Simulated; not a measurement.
## Charge state 0 of V_O in SiO2 (P3_121)

Wanted: the geometry of V_O at charge 0 in SiO2 (P3_121), and the states that it brings. We take a cell of 432 host atoms with 1 O taken out.

Main program and level: unnamed code; plane-wave PAW DFT, PBEsol; relaxation and single points of a defect supercell.

### Step 1. The structure

The cell holds 431 atoms: 144 Si and 287 O. Its edges and angles: a = 17.142 Å, b = 17.142 Å, c = 21.765 Å, α = 90.0°, β = 90.0°, γ = 120.0°. It derives from SiO2 (space group P3_121). Nearest the centre at fractional (0.407, 0.520, 0.530): Si57 at 1.62 Å, Si171 at 1.62 Å, O54 at 2.63 Å, O74 at 2.64 Å, O182 at 2.64 Å, O185 at 2.65 Å, O38 at 2.67 Å, O178 at 2.67 Å.

Known beforehand: the electronic dielectric constant, (2.49, 2.49, 2.52), and the static one, (4.63, 4.63, 4.85), computed on the host (DFPT, PBEsol).

The cell's shortest repeat is 17.1 Å.

### Step 2. Relaxing the atoms, PBEsol

Each atom starts 0.04 Å or so off its site in a random direction. Forces are taken at the zone centre alone.

The input, q0.relax/input.yaml:

```yaml
crystal:
  lattice:
    - [7.4226206, 4.285452, 0.0]
    - [-7.4226206, 4.285452, 0.0]
    - [0.0, 0.0, 5.44132167]
  atoms:
    - { symbol: Si, position: [0.01981, 0.509905, 0.0] }
    - { symbol: Si, position: [0.353143, 0.176572, 0.0] }
    - { symbol: Si, position: [0.686477, 0.843238, 0.0] }
    - { symbol: Si, position: [0.156762, 0.313523, 0.666667] }
    - { symbol: Si, position: [0.490095, 0.98019, 0.666667] }
    - { symbol: Si, position: [0.823428, 0.646857, 0.666667] }
    - { symbol: Si, position: [0.156762, 0.843238, 0.333333] }
    - { symbol: Si, position: [0.490095, 0.509905, 0.333333] }
    - { symbol: Si, position: [0.823428, 0.176572, 0.333333] }
    - { symbol: O, position: [0.226523, 0.185964, 0.785389] }
    - { symbol: O, position: [0.559856, 0.852631, 0.785389] }
    - { symbol: O, position: [0.89319, 0.519297, 0.785389] }
    - { symbol: O, position: [0.147369, 0.707226, 0.118722] }
    - { symbol: O, position: [0.480703, 0.373892, 0.118722] }
    - { symbol: O, position: [0.814036, 0.040559, 0.118722] }
    - { symbol: O, position: [0.292774, 0.440144, 0.452055] }
    - { symbol: O, position: [0.626108, 0.10681, 0.452055] }
    - { symbol: O, position: [0.959441, 0.773477, 0.452055] }
    - { symbol: O, position: [0.226523, 0.040559, 0.214611] }
    - { symbol: O, position: [0.559856, 0.707226, 0.214611] }
    - { symbol: O, position: [0.89319, 0.373892, 0.214611] }
    - { symbol: O, position: [0.292774, 0.852631, 0.547945] }
    - { symbol: O, position: [0.626108, 0.519297, 0.547945] }
    - { symbol: O, position: [0.959441, 0.185964, 0.547945] }
    - { symbol: O, position: [0.147369, 0.440144, 0.881278] }
    - { symbol: O, position: [0.480703, 0.10681, 0.881278] }
    - { symbol: O, position: [0.814036, 0.773477, 0.881278] }
  supercell: [2, 2, 4]
  defects: [{ vacancy: 176 }]
basis:
  ecutwfc: 420
  xc_grid: 2
hamiltonian:
  xc: pbesol
  pseudopotentials: { kind: paw, paw: { folder: soft_1 }, xc_functional: pbe }
kpoints:
  mp_grid: { grid: [1, 1, 1] }
scf:
  occupations: { method: fixed }
  max_iter: 80
output:
  forces: true
  charged_corrections:
    epsilon: [2.49, 2.49, 2.52]
    static_epsilon: [4.63, 4.63, 4.85]
    defect_position: [0.407018, 0.52028, 0.52968]
relax:
  f_tol: 0.02
  max_steps: 60
  random_displacement: { amplitude: 0.04, seed: 7541 }
checkpoint:
  write: "../q0.relax.run"
  compress: false
  write_wavefunctions: true
  write_every: 100000
```

On the command line:

```bash
$ dft run input.yaml --threads 32 --pin off --max-ram 84787MiB --backend cuda --events-out ev --progress --plain --runs-dir out --max-vram 78GiB
```

Numbers of over 12 decimals in the logs are rounded to 6 here.

The log of the run:

```text
[... repeated set-up lines and file paths are left out, and long positions are rounded to six places ...]
Engine: dft, aarch64-unknown-linux-gnu
Pseudopotentials: kind: paw
Pseudopotential: Si, paw, valence charge 4, recommended cutoff 420 eV (normal), soft_1/Si.paw
Pseudopotential: O, paw, valence charge 6, recommended cutoff 420 eV (normal), soft_1/O.paw
Functional definition: PBEsol
  exchange = pbesol_x
  correlation = pbesol_c
[...]
Crystal: 431 atoms, lattice volume = 5538.706 Å³
Basis set: ecut = 420 eV, 108265 PW (Γ), exchange–correlation on 240×240×300 points (8 copies of the dense FFT grid, shifted against one another)
Bands: 1580, of which v1, the nominal top of the filled ones, is band 1149 counted from 1 (1148 counted from 0)
Symmetry: 1 space group operations
k-points: 1
Non-local potential: Si, projectors of the file, l = 0: 2, l = 1: 2, l = 2: 1
Non-local potential: O, projectors of the file, l = 0: 2, l = 1: 2, l = 2: 1
PAW form: soft (Blöchl's): semilocal exchange-correlation on the pseudo side does not see the compensation charge
PAW frozen core: Si, regenerated for the run's functional, and the local potential with it (the file was generated under x = pbe(κ = 0.804, μ = 0.219515), c = pbe(β = 0.066725))
PAW frozen core: O, regenerated for the run's functional, and the local potential with it (the file was generated under x = pbe(κ = 0.804, μ = 0.219515), c = pbe(β = 0.066725))
PAW one-centre angular grid: Si, 110 points (default); XC on 64 Gauss nodes
PAW one-centre angular grid: O, 110 points (default); XC on 64 Gauss nodes
Initial density: superposition of atomic densities (chi_scale 0.1, normalization cell, long waves kept (reshape's long-wave potential 0.14 eV rms))
Initial wavefunctions: pseudopotential atomic-orbital guess
[...]
Functional: x = pbesol(κ = 0.804, μ = 0.123457), c = pbesol(β = 0.046)
SCF iter   1: F=—  HF=-251147.433893 eV  |Δ(HF+E_count)|=         —  Δρ=1.22e-1  dr2=7.49e2  Hψ=5009
preconditioner: auto → Resta (q_TF=auto, 2.356 Å⁻¹)  ε∞=2.8  [insulator: Δε(μ)=3.793 eV  Ē_g=17.865 eV  n_scr=1228 (ndim 8)  ℏωp=23.9 eV  f_vac=0.005  ε∞_Penn≈2.8]
SCF iter   2: F=—  HF=-250944.271678 eV  |Δ(HF+E_count)|=    2.03e2  Δρ=4.27e-2  dr2=4.25e1  Hψ=3606
[...]
SCF iter   9: F=-250938.844263 eV  HF=-250938.844252 eV  |Δ(HF+E_count)|=   3.13e-6  Δρ=1.05e-5  dr2=4.74e-6  Hψ=6171
SCF 1 converged in 9 iterations: F = -250938.844263 eV  dr2 = 4.74e-6
  greatest PAW one-centre occupation: 0.863 electrons in one spin orbital (limit 2), on the O atom at site 430 (counted from 0), in its partial waves of l = 0
relax step   1: F+E_penalty+E_count = -250938.84426291 eV  Δ(F+E_penalty+E_count) = +0.000e0 eV  max|allowed force component| = 3.545e0 eV/Å  Δτ_max = 0.0000 Å  (9 SCF iters, dr2 threshold 1.00e-5 eV, accepted)
[... the SCF cycles and remarks between the steps are left out from here to the last step ...]
relax step   2: F+E_penalty+E_count = -250945.57850175 eV  Δ(F+E_penalty+E_count) = -6.734e0 eV  max|allowed force component| = 2.152e0 eV/Å  Δτ_max = 0.1988 Å  (7 SCF iters, dr2 threshold 1.00e-4 eV, accepted)
relax step   3: F+E_penalty+E_count = -250950.31789658 eV  Δ(F+E_penalty+E_count) = -4.739e0 eV  max|allowed force component| = 8.032e-1 eV/Å  Δτ_max = 0.2000 Å  (7 SCF iters, dr2 threshold 1.00e-4 eV, accepted)
relax step   4: F+E_penalty+E_count = -250950.43096366 eV  Δ(F+E_penalty+E_count) = -1.131e-1 eV  max|allowed force component| = 3.908e-1 eV/Å  Δτ_max = 0.0991 Å  (5 SCF iters, dr2 threshold 8.99e-5 eV, accepted)
relax step   5: F+E_penalty+E_count = -250950.45981416 eV  Δ(F+E_penalty+E_count) = -2.885e-2 eV  max|allowed force component| = 1.423e-1 eV/Å  Δτ_max = 0.0195 Å  (4 SCF iters, dr2 threshold 2.13e-5 eV, accepted)
relax step   6: F+E_penalty+E_count = -250950.51274904 eV  Δ(F+E_penalty+E_count) = -5.293e-2 eV  max|allowed force component| = 1.309e-1 eV/Å  Δτ_max = 0.1369 Å  (7 SCF iters, dr2 threshold 2.69e-6 eV, accepted)
relax step   7: F+E_penalty+E_count = -250950.51575948 eV  Δ(F+E_penalty+E_count) = -3.010e-3 eV  max|allowed force component| = 3.954e-2 eV/Å  Δτ_max = 0.0214 Å  (5 SCF iters, dr2 threshold 2.27e-6 eV, accepted)
[...]
SCF iter   1: F=—  HF=-250950.516154 eV  |Δ(HF+E_count)|=         —  Δρ=1.97e-4  dr2=1.66e-3  Hψ=3571
[...]
SCF iter   2: F=—  HF=-250950.515722 eV  |Δ(HF+E_count)|=   4.32e-4  Δρ=1.01e-4  dr2=4.23e-4  Hψ=2454
SCF iter   3: F=—  HF=-250950.515602 eV  |Δ(HF+E_count)|=   1.20e-4  Δρ=1.94e-5  dr2=1.37e-5  Hψ=2821
SCF iter   4: F=—  HF=-250950.516084 eV  |Δ(HF+E_count)|=   4.81e-4  Δρ=8.73e-6  dr2=2.95e-6  Hψ=2877
SCF iter   5: F=—  HF=-250950.516083 eV  |Δ(HF+E_count)|=   1.19e-7  Δρ=2.86e-6  dr2=3.60e-7  Hψ=2217
SCF iter   6: F=-250950.516084 eV  HF=-250950.516084 eV  |Δ(HF+E_count)|=   9.42e-8  Δρ=1.24e-6  dr2=6.37e-8  Hψ=5323
SCF 8 converged in 6 iterations: F = -250950.516084 eV  dr2 = 6.37e-8
relax step   8: F+E_penalty+E_count = -250950.51608354 eV  Δ(F+E_penalty+E_count) = -3.241e-4 eV  max|allowed force component| = 8.681e-3 eV/Å  Δτ_max = 0.0104 Å  (6 SCF iters, accepted)
[...]
NSCF: frozen V_eff on 1 k-points
the band table was solved once a step of the walk had ended and its energy, with any forces and stress, was formed, with the checks that follow a solve (9434 applications of the Hamiltonian). They found nothing against the state; [...]
SCF converged after 6 iterations
Free energy (F): -250950.516084 eV
Harris-Foulkes:  -250950.516084 eV  (|F-HF|=2.98e-8)
Internal energy: -250950.516084 eV  (E = F + TS)
E sigma→0 (E₀):  -250950.516084 eV
Fermi energy:    2.730926 eV
--- Per-component energies (eV) ---
  E_band       = -10394.820765
  E_kinetic    = 55576.499779
  E_local      = -140845.645425  (includes V_loc(G=0)·N_el)
  E_nonlocal   = 18308.382454
  E_hartree    = 51371.382780
  E_xc         = -28482.609443
  E_vxc        = -33102.418855  (∫ρ·V_xc dr)
  E_paw        = -117054.620028  (= ΣΔE_a)
  E_vpaw       = -13074.644198  (= ΣTr[D̂ρ^β])
  E_aug_tail   = 0.239854  (compensation charges beyond the density's cutoff)
  E_ewald      = -89838.818427
  E_core_change = 14.672373  (= ΣΔE_core)
  E_smearing   = -0.000000  (= −TS)
  E_closure    = -0.000000  (closes the sum)
  Σ components = -250950.516084   (vs F -250950.516084, Δ=0.00e0)
--- Forces (eV/Å), atoms counted from 1 ---
  atom   1  Si    -0.00002043    -0.00002110    -0.00104970
  atom   2  Si    -0.00000630     0.00010430    -0.00117366
  [... 4 atoms left out ...]
  [... 425 more lines of this table ...]
  max |Σ_I F_I| component: 1.46e-5 eV/Å
--- Band table (eV) ---
  k-point 0: bands = ["-17.0108", "-16.8947", "-16.8883", "-16.7896", "-16.7849", "-16.7815", "-16.7803", "-16.7768", "-16.7705", [... rest cut ...]
--- Relaxed structure (8 steps of the walk, 8 accepted, 0 SCFs on fresh bases) ---
  F+E_penalty+E_count = -250950.51608354 eV   max|allowed force component| = 8.681e-3 eV/Å
  atoms:
    - { symbol: Si, position: [0.010375, 0.255309, -0.000114] }
    - { symbol: Si, position: [0.176296, 0.088722, 0.000143] }
    [... 4 atoms left out ...]
  [... 425 more lines of this table ...]
```

It took 24 s on 1 × NVIDIA GB200 with 32 threads of Arm Neoverse V2, shared host; peak memory 5.1 GiB; 91 s of CPU time.

The steps of the relaxation:

```tsv
step	energy less that of the first step (eV)	largest force component (eV/Å)
1	0.0000	3.5447
2	-6.7342	2.1515
3	-11.4736	0.8032
4	-11.5867	0.3908
5	-11.6156	0.1423
6	-11.6685	0.1309
7	-11.6715	0.0395
8	-11.6718	0.0087
```

The atoms that moved most (Å, from the sites as typed, ahead of the random displacement, the mean shift of all atoms taken out):

```tsv
atom	dx	dy	dz	length
O182	0.314	-0.283	-0.333	0.538
Si171	0.260	-0.253	-0.198	0.413
O185	0.219	-0.111	-0.224	0.332
O390	0.082	-0.236	0.160	0.297
Si57	-0.081	0.155	0.190	0.258
O402	-0.014	-0.199	-0.134	0.240
O54	-0.104	0.190	0.101	0.239
O38	-0.063	0.163	0.149	0.230
```

The largest force component ends at 0.0087 eV/Å, within the tolerance of 0.02 eV/Å. The energy fell by 11.67 eV, counted from the randomly displaced start.

The atoms nearest to the centre after the run:

```tsv
atom	distance (Å)
Si171	1.238
Si57	1.390
O182	2.169
O185	2.405
O54	2.423
O38	2.466
O178	2.550
O74	2.629
```

Among the atoms that came to bonding distance: Si57–Si171 2.42 Å (from 3.08).

### Step 3. Single point

The input, q0.gamma/input.yaml:

```yaml
crystal:
  checkpoint: "../q0.relax.run"
  host: checkpoint
basis:
  ecutwfc: 420
  xc_grid: 2
hamiltonian:
  xc: pbesol
  pseudopotentials: { kind: paw, paw: { folder: soft_1 }, xc_functional: pbe }
kpoints:
  mp_grid: { grid: [1, 1, 1] }
scf:
  occupations: { method: fixed }
  max_iter: 80
output:
  forces: true
  charged_corrections:
    epsilon: [2.49, 2.49, 2.52]
    static_epsilon: [4.63, 4.63, 4.85]
    defect_position: [0.407018, 0.52028, 0.52968]
  eigenvalues: true
checkpoint:
  read: "../q0.relax.run"
  write: "../q0.gamma.run"
  compress: false
  write_wavefunctions: false
  write_every: 100000
```

The log of the run:

```text
[...]
crystal.checkpoint: the structure is that of <dir>, a `relax` run, at its step 8: its result, under pbesol at a charge of 0 e; 431 atoms read, 0 with a starting moment; crystal.structure_sha256 for this input is
[...]
device memory: the entry about to start is reckoned to put 20.2 GiB on a device that reports 170.6 GiB free (of which the cap on the GPU budget leaves the run 78.0 GiB)
GPU FFT provider: cuFFT
GPU libraries: cuBLAS 13.8.1, cuFFT 12.4.0, cuSOLVER 12.3.2
GPU matrix products: emulated (plane waves: as basis.precision tells), large ones in fixed point in workspaces of 1.00 GiB
Crystal: 431 atoms, lattice volume = 5538.706 Å³
Basis set: ecut = 420 eV, 108265 PW (Γ), exchange–correlation on 240×240×300 points (8 copies of the dense FFT grid, shifted against one another)
Bands: 1580, of which v1, the nominal top of the filled ones, is band 1149 counted from 1 (1148 counted from 0)
Symmetry: 1 space group operations
[...]
k-points: 1
[...]
Stability of the state it starts from, as read at its close in the unpolarized treatment: not read negative (Ritz values of 1 − χ₀K, real part plus size of imaginary part, from 1.0 to 1.4, by its mixing steps under no symmetry)
[...]
GPU buffer pool allocated for 2160000 grid points (all kernels)
GPU transforms: local potential and band sums: pruned to the plane-wave sphere, on 120×120×150
[...]
SCF iter   1: F=—  HF=-250950.516084 eV  |Δ(HF+E_count)|=         —  Δρ=1.24e-6  dr2=6.36e-8  Hψ=3717
[...]
SCF iter   2: F=-250950.516084 eV  HF=-250950.516084 eV  |Δ(HF+E_count)|=   4.98e-9  Δρ=3.32e-7  dr2=7.29e-9  Hψ=4401
SCF 1 converged in 2 iterations: F = -250950.516084 eV  dr2 = 7.29e-9
[...]
SCF converged after 2 iterations
Free energy (F): -250950.516084 eV
[...]
Internal energy: -250950.516084 eV  (E = F + TS)
E sigma→0 (E₀):  -250950.516084 eV
Fermi energy:    2.730928 eV
[...]
--- Forces (eV/Å), atoms counted from 1 ---
  atom   1  Si    -0.00002823    -0.00002546    -0.00105897
  atom   2  Si    -0.00000386     0.00009960    -0.00118368
  [... 4 atoms left out ...]
  [... 425 more lines of this table ...]
  max |Σ_I F_I| component: 1.75e-5 eV/Å
--- Band table (eV) ---
[...]
```

Run time: 3.8 s. Hardware: 1 × NVIDIA GB200 with 32 threads; peak memory 3.4 GiB.

### Step 4. Single point

The energy is taken again at one point at (¼, ¼, ¼), on the same structure. This run also reports how far each state near the gap is spread.

The sampling is now one point at (¼, ¼, ¼).

q0.quarter/input.yaml, as its differences from q0.gamma/input.yaml of step 3:

```diff
@@ -10,3 +10,3 @@
 kpoints:
-  mp_grid: { grid: [1, 1, 1] }
+  mp_grid: { grid: [1, 1, 1], shift: [0.25, 0.25, 0.25] }
 scf:
@@ -21,5 +21,6 @@
   eigenvalues: true
+  eigenstates: { localisation: true }
 checkpoint:
   read: "../q0.relax.run"
-  write: "../q0.gamma.run"
+  write: "../q0.quarter.run"
   compress: false
```

The log of the run:

```text
[...]
GPU FFT provider: cuFFT
GPU libraries: cuBLAS 13.8.1, cuFFT 12.4.0, cuSOLVER 12.3.2
[...]
Crystal: 431 atoms, lattice volume = 5538.706 Å³
Basis set: ecut = 420 eV, 108265 PW (Γ), exchange–correlation on 240×240×300 points (8 copies of the dense FFT grid, shifted against one another)
Bands: 1580, of which v1, the nominal top of the filled ones, is band 1149 counted from 1 (1148 counted from 0)
Symmetry: 1 space group operations
[...]
k-points: 1
[...]
GPU buffer pool allocated for 2160000 grid points (all kernels)
[...]
GPU projectors: on the FFT box's points about the atoms, with room for 3000584 of them (8 bands a pass); [...]
[...]
iter 1 solved again at ethr=1.06e-7 eV; its pass at ethr=3.10e-3 eV (dr2=2.44e-3 eV) is discarded
SCF iter   1: F=—  HF=-250950.511657 eV  |Δ(HF+E_count)|=         —  Δρ=1.07e-5  dr2=8.04e-7  Hψ=11218
eigensolver tolerance schedule: the retry pair's looser diagonalisation over-reported the residual by 3038.19 of it (diagonalisation noise at 0.12 of the residual, at the tolerance the schedule requests for it); [...]
[...]
SCF iter   2: F=—  HF=-250950.512122 eV  |Δ(HF+E_count)|=   4.65e-4  Δρ=5.40e-6  dr2=1.84e-7  Hψ=3456
SCF iter   3: F=-250950.512123 eV  HF=-250950.512123 eV  |Δ(HF+E_count)|=   1.38e-6  Δρ=1.18e-6  dr2=2.95e-8  Hψ=11434
SCF 1 converged in 3 iterations: F = -250950.512123 eV  dr2 = 2.95e-8
[...]
SCF converged after 3 iterations
Free energy (F): -250950.512123 eV
[...]
Internal energy: -250950.512123 eV  (E = F + TS)
E sigma→0 (E₀):  -250950.512123 eV
Fermi energy:    2.730752 eV
[...]
--- Forces (eV/Å), atoms counted from 1 ---
  atom   1  Si    -0.00004405    -0.00007984    -0.00108007
  atom   2  Si    -0.00002141     0.00004298    -0.00120744
  [... 4 atoms left out ...]
  [... 425 more lines of this table ...]
  max |Σ_I F_I| component: 5.49e-5 eV/Å
--- Band table (eV) ---
[...]
```

It took 16 s on 1 × NVIDIA GB200 with 32 threads; peak memory 4.8 GiB.

In the SCF lines HF is the Harris–Foulkes energy and dr2 the Hartree energy of the density residual, in eV; the loop may stop once dr2 is under the threshold and the program's other checks hold. Hψ counts applications of the Hamiltonian.

Under PBEsol at one point at (¼, ¼, ¼) the largest force component on this structure is 0.01 eV/Å.

States next to the filling edge at the first k-point, on the run's own zero (eigenstates.tsv). The participation number counts the atoms that a state is spread over, of 431; bands count from 0.

```tsv
spin	band	energy (eV)	occupation	participation	largest share on	share
both	1143	2.192	2.00	204.9	O267	0.01
both	1144	2.194	2.00	197.3	O47	0.01
both	1145	2.198	2.00	172.5	O54	0.02
both	1146	2.208	2.00	240.1	O288	0.01
both	1147	2.213	2.00	216.3	O375	0.02
both	1148	2.731	2.00	8.8	Si57	0.20
both	1149	8.245	0.00	407.7	O388	0.00
both	1150	8.497	0.00	300.1	Si171	0.01
both	1151	8.519	0.00	302.2	Si57	0.01
both	1152	8.568	0.00	276.7	O239	0.01
both	1153	8.757	0.00	193.7	Si171	0.03
```

Under PBEsol at one point at (¼, ¼, ¼), the highest filled state is spread over 9 of 431 atoms, and the lowest empty one, 5.51 eV above it, is spread over 408 of 431 atoms.

### Step 5. What came out

- charge: 0
- total moment: none, the run has no spin polarisation
- energy gained in the first finished relaxation of this state as set up: 11.67 eV, from the randomly displaced start
- largest displacement from the ideal sites: 0.54 Å
- atoms nearest to the centre: Si 1.24, Si 1.39, O 2.17, O 2.41, O 2.42, O 2.47 Å
- highest filled state at the first k-point: spread over 9 of 431 atoms
- lowest empty state at the first k-point: 5.51 eV above it, spread over 408 of 431 atoms

At charge 0 the cell relaxes by 11.67 eV from its start (a figure that depends in part on that start) in its first finished relaxation; after the last one (PBEsol) atoms stand up to 0.54 Å from the ideal sites; at the first k-point the highest filled state is spread over 9 of 431 atoms and the lowest empty one lies 5.51 eV above it. place-levels (PBEsol) holds charge 0 at 0 μB, and puts (+1/0) at 0.41 eV above the valence top, with a gap of 5.72 eV. The energy fell by 11.672 eV from the randomly displaced start; against the sites as typed, O182 ends farthest off, by 0.54 Å, once the mean shift is taken out. Keep in mind: one k-point off the zone centre stands for the whole zone; PBEsol makes the gap too small and tends to spread out bound carriers.

[Logs are printed without paths, hosts, clocks, repeated set-up lines and the standing remarks that a program may print on its own settings, such as how far it seeks lower states.]

[Hosts, paths, dates, database ids (printed as entryN), source tags and the programs' standing remarks are cut or masked in the printed files.]

[A defect's name tells the site on which it was built; relaxed atoms can leave that site.]

[For some hosts the program warned that the k-mesh of the response run may be too coarse for force constants and the static dielectric constant; such warnings are not shown here.]
